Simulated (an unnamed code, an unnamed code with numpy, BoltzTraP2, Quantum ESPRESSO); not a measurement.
# Quantum ESPRESSO and the unnamed code on the carriers of NiO2, part 4 of 4

How far can the band-edge numbers of NiO2 be trusted? Compute them twice, with different programs.

Quantum ESPRESSO 7.5 and the unnamed code; DFT PBEsol, scalar-relativistic, plane waves, PseudoDojo norm-conserving pseudopotentials.

So far, bulk modulus (GPa): step 6 (deformation potentials, Quantum ESPRESSO) 6.2.

## 9. Bands over the whole zone, the unnamed code

This step: DFT PBEsol, scalar-relativistic, plane waves, PseudoDojo norm-conserving pseudopotentials (unnamed code).

The input, input.yaml:

```yaml
crystal:
  lattice:
    - [2.7852409922, 6.0e-10, 0.0]
    - [-1.3926204966, 2.4120894546, 0.0]
    - [0.0, 0.0, 4.777265325]
  atoms:
    - { symbol: Ni, position: [0.0, 0.0, 0.5] }
    - { symbol: O, position: [0.6666666667, 0.3333333333, 0.6948331] }
    - { symbol: O, position: [0.3333333333, 0.6666666667, 0.3051669] }
kpoints:
  mp_grid: { grid: [12, 12, 6] }
  band_path:
    path:
      - [[0.0, 0.0, 0.0], [0.5, 0.0, 0.0], [0.33333333, 0.33333333, 0.0], [0.0, 0.0, 0.0], [0.0, 0.0, 0.5], [0.5, 0.0, 0.5], [0.33333333, 0.33333333, 0.5], [0.0, 0.0, 0.5]]
      - [[0.5, 0.0, 0.5], [0.5, 0.0, 0.0]]
      - [[0.33333333, 0.33333333, 0.5], [0.33333333, 0.33333333, 0.0]]
    npoints: 8
hamiltonian:
  xc: pbesol
  pseudopotentials: { kind: nc, accuracy: standard }
scf:
  occupations: { method: gaussian, width: 0.01 }
  n_extra_bands: 9
output:
  eigenvalues: true
  boltztrap: { nscf_kmesh: [18, 18, 8] }
basis:
  ecutwfc: 1333.36
checkpoint:
  read: start.run
  write: ck
  compress: false
  write_wavefunctions: false
  write_every: 100000
```

Started as:

```sh
$ dft run input.yaml --threads 4 --pin off --max-ram 9216MiB --backend cpu --events-out ev --progress --plain --runs-dir out
```

Numbers of over 12 decimals in the logs are rounded to 6 here.

Output:

```text
Warning: checkpoint.read: basis.xc_grid differs: saved 2, current 1 (points along each axis for each point of the dense box; where the key is left out runs that use forces, runs that use the stress, dielectric runs by a finite field, finite-displacement phonons, runs of phonons.displacement_patterns under a GGA or a meta-GGA, phonons by method: dfpt, dielectric runs by the response, runs on support functions, runs on [...]
[...]
--- Band table (eV; the first three rows and the last of 100) ---
  k-point 0: bands = [... 11 lower, 5.8245, 5.8245, 6.0233, 6.7282, 9.2647, 9.2647, 14.5990, 18.0145, ... 5 higher]
  k-point 1: bands = [... 11 lower, 5.7341, 5.8193, 5.8193, 6.8354, 9.2707, 9.2707, 14.9087, 17.9209, ... 5 higher]
  k-point 2: bands = [... 11 lower, 5.2387, 5.8089, 5.8089, 6.9462, 9.2826, 9.2826, 15.7099, 17.5260, ... 5 higher]
  k-point 99: bands = [... 11 lower, 3.9529, 5.2369, 6.2461, 6.2461, 8.5810, 8.5810, 20.5327, 21.9546, ... 5 higher]
[key lines of the parts left out:]
SCF converged after 2 iterations
Free energy (F): -5456.957192 eV
Fermi energy:    7.516727 eV
```

Run time: 9.2 s. Hardware: 4 threads of Arm Neoverse V2, shared host; peak memory 0.73 GiB.

Numbers from this step:

| Property | Result |
| --- | --- |
| free energy | -5456.9572 eV |
| energy per atom | -1818.9857 eV |
| gap on the ground-state mesh | 0.9318 eV |
| direct gap on the ground-state mesh | 1.177 eV |

Electronic bands along the path, in eV, zero at the Fermi level of the run; v1 is the highest filled band, c1 the lowest empty one:

| point | v4 | v3 | v2 | v1 | c1 | c2 |
| --- | --- | --- | --- | --- | --- | --- |
| Γ | -1.69 | -1.69 | -1.49 | -0.79 | 1.75 | 1.75 |
| halfway | -2.01 | -1.35 | -1.21 | -0.90 | 0.69 | 1.52 |
| M | -2.66 | -2.21 | -2.14 | -1.49 | 1.08 | 1.67 |
| halfway | -2.99 | -2.17 | -1.74 | -1.13 | 0.99 | 1.19 |
| K | -3.39 | -2.29 | -1.20 | -1.20 | 0.86 | 0.86 |
| halfway | -1.94 | -1.77 | -1.10 | -0.78 | 0.90 | 1.09 |
| Γ | -1.69 | -1.69 | -1.49 | -0.79 | 1.75 | 1.75 |
| halfway | -2.04 | -1.70 | -1.70 | -0.62 | 1.76 | 1.76 |
| A | -2.52 | -1.71 | -1.71 | -0.54 | 1.77 | 1.77 |
| halfway | -1.99 | -1.50 | -1.33 | -0.79 | 0.57 | 1.51 |
| L | -2.22 | -2.21 | -2.16 | -1.55 | 1.08 | 1.62 |
| halfway | -2.85 | -2.17 | -1.66 | -1.24 | 1.09 | 1.26 |
| H | -3.56 | -2.28 | -1.27 | -1.27 | 1.06 | 1.06 |
| halfway | -1.93 | -1.76 | -1.04 | -0.95 | 0.67 | 1.23 |
| A | -2.52 | -1.71 | -1.71 | -0.54 | 1.77 | 1.77 |
| jump to L | -2.22 | -2.21 | -2.16 | -1.55 | 1.08 | 1.62 |
| halfway | -2.45 | -2.21 | -2.14 | -1.51 | 1.08 | 1.65 |
| M | -2.66 | -2.21 | -2.14 | -1.49 | 1.08 | 1.67 |
| jump to H | -3.56 | -2.28 | -1.27 | -1.27 | 1.06 | 1.06 |
| halfway | -3.47 | -2.29 | -1.24 | -1.24 | 0.96 | 0.96 |
| K | -3.39 | -2.29 | -1.20 | -1.20 | 0.86 | 0.86 |

The electronic bands as a text plot (rows in eV):

```
    1.6 |+++++++++          ++++++++++++++++          +++++++
    1.3 |  +      ++       ++       +       ++     ++++
    0.9 |   +  +++++++++++++         +  ++++++++++++     ++++++++
    0.6 |    ++                       ++            ++
    0.3 |
   -0.1 |
   -0.4 |                         ****                ***
   -0.7 |*****         ***********    *              *
   -1.1 |  ****   *****   * *          *     ** ******         **
   -1.4 |*********  * *  * *****    ********* ***  *  ** ******
   -1.7 |***   *  **   ** ************ **   **   ** *****
   -2.1 |   *** ***** *****      *  **** ****** ***** *  ****
   -2.4 |      *     *   *        **    ** *   *       ** ** ****
   -2.8 |**     ***    **    *******        **   **    **   *
   -3.1 |  *       ** *             *         * *
   -3.4 |  ***  **   *      *       ***  ***   *      *  ********
   -3.8 |     **           *           **            *
   -4.1 |   *     *****   **         *      **********       ****
   -4.4 |      *****   ***            ******* * *****    ****
   -4.8 |    **   **      *                 **
   -5.1 |        *                               ****       *
   -5.4 |    ****   * *****          ** ****  * *    **  ***
   -5.8 |   *        *     *      ***  *       *       **    ****
   -6.1 |***                ******
         Γ       M   K        Γ   A       L    H       A|L M|H  K
```

The path shows an indirect gap of 1.03 eV (valence top between A and L, conduction bottom between A and L). The least direct gap is 1.36 eV.

## 10. Effective masses, the unnamed code

input.yaml, the sections that differ from step 9:

```yaml
kpoints:
  mp_grid: { grid: [12, 12, 6] }
output:
  eigenvalues: true
  eigenstates:
    kpoints:
      - [0.0, 0.275806957, -0.304874861]
      - [0.003546279, 0.274033818, -0.304874861]
      - [0.0, 0.278878125, -0.304874861]
      - [0.0, 0.275806957, -0.298792257]
      - [0.002507598, 0.276724802, -0.304874861]
      - [0.002507598, 0.272381515, -0.304874861]
      - [0.002507598, 0.274553159, -0.300573811]
      - [0.002507598, 0.274553159, -0.309175911]
      [... 151 more points cut here ...]
# crystal, hamiltonian, scf, basis, checkpoint: as in step 9
```

Output:

```text
[...]
Crystal: 3 atoms, lattice volume = 32.095 Å³
Basis set: ecut = 1333.36 eV, 3539 PW (Γ)
Bands: 24, of which v1, the nominal top of the filled ones, is band 15 counted from 1 (14 counted from 0)
Symmetry: 12 space group operations
[...]
k-points: 100 of 864
[...]
--- Band table (eV; the first three rows and the last of 100) ---
  k-point 0: bands = [... 11 lower, 5.8245, 5.8245, 6.0233, 6.7282, 9.2647, 9.2647, 14.5990, 18.0145, ... 5 higher]
  k-point 1: bands = [... 11 lower, 5.7341, 5.8193, 5.8193, 6.8354, 9.2707, 9.2707, 14.9087, 17.9209, ... 5 higher]
  k-point 2: bands = [... 11 lower, 5.2387, 5.8089, 5.8089, 6.9462, 9.2826, 9.2826, 15.7099, 17.5260, ... 5 higher]
  k-point 99: bands = [... 11 lower, 3.9529, 5.2369, 6.2461, 6.2461, 8.5810, 8.5810, 20.5327, 21.9546, ... 5 higher]
[key lines of the parts left out:]
SCF converged after 2 iterations
Free energy (F): -5456.957192 eV
Fermi energy:    7.516727 eV
```

Wall time 6 s (4 threads); peak memory 0.56 GiB.

Principal masses from central differences at 0.008 and 0.03 1/Å; none where several bands meet, where no mass tensor could be fitted or where the gap at the point is too small for a parabola. Band extrema:

| band | point | k1 | k2 | k3 | valleys in the zone | degeneracy | E - E_VBM (eV) | direct gap there (eV) | m1 (m_e) | m2 (m_e) | m3 (m_e) | DOS mass of one valley (m_e) | conductivity mass (m_e) | non-parabolicity (1/eV) |
| --- | --- | --- | --- | --- | --- | --- | --- | --- | --- | --- | --- | --- | --- | --- |
| conduction | (0,0.28,-0.3) | 0 | 0.2758 | -0.3049 | 6 | 1 | 0.8886 | 1.219 | 0.573 | 1.5 | 1.59 | 1.11 | 0.987 | - |
| conduction | Γ-K 0.87 | 0.2906 | 0.2906 | 0 | 6 | 1 | 1.295 | 1.84 | 1.03 | 6.91 | 7.78 | 3.81 | 2.41 | - |
| valence | (0,0.12,-0.48) | 0 | 0.1204 | -0.4818 | 6 | 1 | 0 | 1.745 | - | - | - | - | - | - |

Cartesian directions of the cell. Directional masses, by row:

| band | point | branch from the edge | offset from the edge (eV) | m along 100 (m_e) | m along 010 (m_e) | m along 001 (m_e) | m along 110 (m_e) | m along 101 (m_e) | m along 011 (m_e) | m along 111 (m_e) |
| --- | --- | --- | --- | --- | --- | --- | --- | --- | --- | --- |
| conduction | (0,0.28,-0.3) | 1 | 0 | 1.5 | 0.572 | 1.59 | 0.83 | 1.54 | 0.825 | 0.971 |
| conduction | Γ-K 0.87 | 1 | 0 | 1.43 | 3.03 | 4.65 | 5.14 | 4.24 | 2.49 | 7.22 |
| conduction | Γ-K 0.87 | 2 | 0.1084 | 4.01 | 34.3 | 3.2 | - | 2.27 | 12.8 | 8.72 |
| valence | (0,0.12,-0.48) | 1 | 0 | - | 1.74 | 4.67 | 3.48 | 9.19 | 2.92 | 4.37 |

The refined gap is 0.889 eV, 43 meV under the value on the ground-state mesh, which misses an extremum.

## 11. Transport from the interpolated bands, the unnamed code

This step: DFT PBEsol, scalar-relativistic, plane waves, PseudoDojo norm-conserving pseudopotentials (unnamed code with numpy post-processing).

Mean of the diagonal. Seebeck coefficient against n-type doping:

| n-type doping (cm^-3) | 300 K (μV/K) | 600 K (μV/K) | 900 K (μV/K) |
| --- | --- | --- | --- |
| 1.0e17 | -867 | -549 | -265 |
| 1.0e18 | -668 | -737 | -296 |
| 3.0e18 | -574 | -667 | -357 |
| 1.0e19 | -470 | -567 | -474 |
| 3.0e19 | -376 | -473 | -502 |
| 1.0e20 | -276 | -370 | -424 |
| 3.0e20 | -190 | -279 | -333 |
| 1.0e21 | -110 | -185 | -235 |

Mean of the diagonal. Table of Seebeck coefficient by p-type doping:

| p-type doping (cm^-3) | 300 K (μV/K) | 600 K (μV/K) | 900 K (μV/K) |
| --- | --- | --- | --- |
| 1.0e17 | 960 | -252 | -258 |
| 1.0e18 | 761 | 627 | -224 |
| 3.0e18 | 666 | 702 | -143 |
| 1.0e19 | 563 | 622 | 131 |
| 3.0e19 | 468 | 529 | 432 |
| 1.0e20 | 364 | 426 | 449 |
| 3.0e20 | 270 | 331 | 367 |
| 1.0e21 | 168 | 228 | 265 |

The hot, lightly doped rows show conduction by both carriers. Its onset is set by the gap, which a semilocal level does not get right.

Settings: bands on 18×18×8 points, 1513 star functions (5 a point), sums on 90×90×48; no shift of the gap.

The thermal density-of-states mass of electrons, 3.9 mₑ, agrees with 3.7 mₑ from the curvature and the valley count.

## 12. Deformation potentials, the unnamed code

Numbers from this step:

```
modulus for uniform scaling (Voigt)     : 90.6 GPa
conduction volume potential             : -1.84 eV, from the deepest semicore band
valence volume potential                : -0.984 eV, from the deepest semicore band
longitudinal constants                  : 319.5, 319.5, 5.8 GPa, along x, y and z of the run's Cartesian frame, ions relaxed
effective acoustic potentials           : 2.45, 0.96 eV, electrons and holes, as the scattering model takes them: the volume part, with a shear part where a uniaxial potential or b and d were obtained; below cubic symmetry the r.m.s. over the strain directions that were run, each counted once
bulk modulus                            : 5.8 GPa
volume deformation potential of the gap : -0.856 eV, dE_gap/dlnV
```

Central differences at +-0.005; hydro per unit volume strain; mean over a degenerate set; potential at the nuclei: smooth potential under a Gaussian of 0.2 Å, mean over atoms; neither reference gives absolute potentials. Deformation, by row:

| strain | band | point | kx (Å⁻¹) | ky (Å⁻¹) | kz (Å⁻¹) | dE/d(strain), from the electrostatic potential at the nuclei (eV) | the same from the deepest semicore band (eV) | lowest branch less the mean (eV) | highest branch less the mean (eV) |
| --- | --- | --- | --- | --- | --- | --- | --- | --- | --- |
| hydro | conduction | (0,0.28,-0.3) | -0.622 | 0.359 | 0.401 | -1.308 | -1.84 | - | - |
| hydro | conduction | Γ-K 0.87 | -1.311 | 0 | 0 | -0.813 | -1.344 | - | - |
| hydro | valence | (0,0.12,-0.48) | -0.272 | 0.157 | 0.634 | -0.453 | -0.984 | - | - |
| xx | conduction | (0,0.28,-0.3) | -0.622 | 0.359 | 0.401 | -3.059 | -3.883 | - | - |
| xx | conduction | (0,0.28,-0.3) | 0 | -0.718 | 0.401 | -1.011 | -1.834 | - | - |
| xx | conduction | Γ-K 0.87 | -1.311 | 0 | 0 | 0.24 | -0.583 | - | - |
| xx | conduction | Γ-K 0.87 | -0.656 | -1.135 | 0 | -2.501 | -3.324 | - | - |
| xx | valence | (0,0.12,-0.48) | -0.272 | 0.157 | 0.634 | -0.347 | -1.17 | - | - |
| xx | valence | (0,0.12,-0.48) | 0 | -0.314 | 0.634 | 0.031 | -0.792 | - | - |
| zz | conduction | (0,0.28,-0.3) | -0.622 | 0.359 | 0.401 | 0.839 | 0.888 | - | - |
| zz | conduction | Γ-K 0.87 | -1.311 | 0 | 0 | 0.746 | 0.795 | - | - |
| zz | valence | (0,0.12,-0.48) | -0.272 | 0.157 | 0.634 | -0.903 | -0.854 | - | - |

One per cent more volume, by uniform scaling, moves the gap of 0.89 eV by -9 meV.

## 13. Zone-centre phonons and dielectric response, the unnamed code

The force constants come from the linear response of the density to a displacement.

This step: DFT PBEsol, scalar-relativistic, plane waves, PseudoDojo norm-conserving pseudopotentials (unnamed code).

input.yaml, the sections that differ from step 10:

```yaml
scf:
  occupations: { method: fixed }
output:
  eigenvalues: true
phonons:
  method: dfpt
  dielectric: true
  rigid_motions: translations
# crystal, kpoints, hamiltonian, basis: as in step 10
# checkpoint: removed
```

Output:

```text
[...]
Crystal: 3 atoms, lattice volume = 32.095 Å³
Basis set: ecut = 1333.36 eV, 3539 PW (Γ), exchange–correlation on 72×72×120 points (8 copies of the dense FFT grid, shifted against one another)
Bands: 19, of which v1, the nominal top of the filled ones, is band 15 counted from 1 (14 counted from 0)
Symmetry: 12 space group operations
k-points: 242 of 864 (irreducible under 2 space group operations, time reversal used)
[...]
optical modes at Γ + LO–TO along q̂ = [1.0000, 0.0000, 0.0000]:
      ω (cm⁻¹)  modes    IR ((D/Å)²/amu)
[...]
optical modes at Γ + LO–TO along q̂ = [0.0000, 1.0000, 0.0000]:
      ω (cm⁻¹)  modes    IR ((D/Å)²/amu)
[...]
optical modes at Γ + LO–TO along q̂ = [0.0000, 0.0000, 1.0000]:
      ω (cm⁻¹)  modes    IR ((D/Å)²/amu)
        494.72      2             0.0000
        571.78      1             0.0000
        578.68      2            29.2084
        654.18      1             0.2479
[key lines of the parts left out:]
SCF converged after 13 iterations
Free energy (F): -5456.957190 eV
Fermi energy:    7.050807 eV
```

It took 2.3 min on 4 threads; peak memory 2.9 GiB.

Numbers from this step:

| Item | Value |
| --- | --- |
| VBM k | 0.1667, -0.08333, -0.5 |
| CBM k | 0.25, 0, 0.3333 |
| point group | -3m |
| gap on the ground-state mesh | 0.9319 eV |

ε∞:

```
14.62  0.00  0.00
 0.00 14.62  0.00
 0.00  0.00  3.50
```

ε₀ (ions relaxed, fixed cell):

```
17.52  0.00  0.00
 0.00 17.52  0.00
 0.00  0.00  3.53
```

Born charge (rows field, columns displacement) (e), principal values of the symmetric part by kind of site:

| atom | atoms with these values | low | middle | high | mean |
| --- | --- | --- | --- | --- | --- |
| Ni1 | 1 | 0.47 | 3.62 | 3.62 | 2.57 |
| O2 | 2 | -1.81 | -1.81 | -0.24 | -1.29 |

In full for Ni1:

```
3.62 0.00 0.00
0.00 3.62 0.00
0.00 0.00 0.47
```

The ions raise the dielectric constant from 10.9 to 12.9, as means over the axes. At Γ itself the modes leave out the LO-TO term; with it the longitudinal polar modes lie above their transverse partners.

## 14. Outcome

| Property | Result |
| --- | --- |
| gap | 0.889 (Quantum ESPRESSO), 0.889 (unnamed code) eV |
| electron conductivity mass | 0.989 (Quantum ESPRESSO), 0.987 (unnamed code) mₑ |
| Seebeck, n-type 1e19 cm⁻³, 300 K | -470 (Quantum ESPRESSO), -470 (unnamed code) µV/K |
| Seebeck, p-type 1e19 cm⁻³, 300 K | 563 (Quantum ESPRESSO), 563 (unnamed code) µV/K |
| volume deformation potential of the gap | -0.853 (Quantum ESPRESSO), -0.856 (unnamed code) eV |
| bulk modulus | 6.2 (Quantum ESPRESSO), 5.8 (unnamed code) GPa |
| ε∞ | 10.9 (Quantum ESPRESSO), 10.9 (unnamed code) |
| static dielectric constant | 12.9 (Quantum ESPRESSO), 12.9 (unnamed code) |

The gaps differ by 0 meV. Among the quantities of the table that exceed 0.2 in their units, and the masses, the largest relative difference is in the bulk modulus (6 %), and the median over these 8 is 0.0 %. Both programs use PseudoDojo norm-conserving potentials at the same cutoff, so what differs comes mostly from numerical settings: meshes, grids and thresholds, strain sizes, and the steps for the masses, which are longer in Quantum ESPRESSO away from Γ. Potentials of a single edge depend on each program's reference level, so only differences of edges are ranked here. With so small a gap, the hot and lightly doped rows show conduction by both carriers that a wider gap would put off. The runs shown took, of CPU time, 10 min in the unnamed code, on shared hosts. The structure was relaxed in Quantum ESPRESSO beforehand. The strained runs behind the potentials are not shown. Semilocal functionals usually give gaps that are too small, and light masses that are too light along with them. The run has no spin, although the cell holds d or f elements that can carry moments.

[Launcher and loader lines and one remark on files are left out of these logs.]

[Logs are printed without paths, hosts, clocks, repeated set-up lines and the standing remarks that a program may print on its own settings, such as how far it seeks lower states.]

[Hosts, paths, dates, database ids (printed as entryN), source tags and the programs' standing remarks are cut or masked in the printed files.]
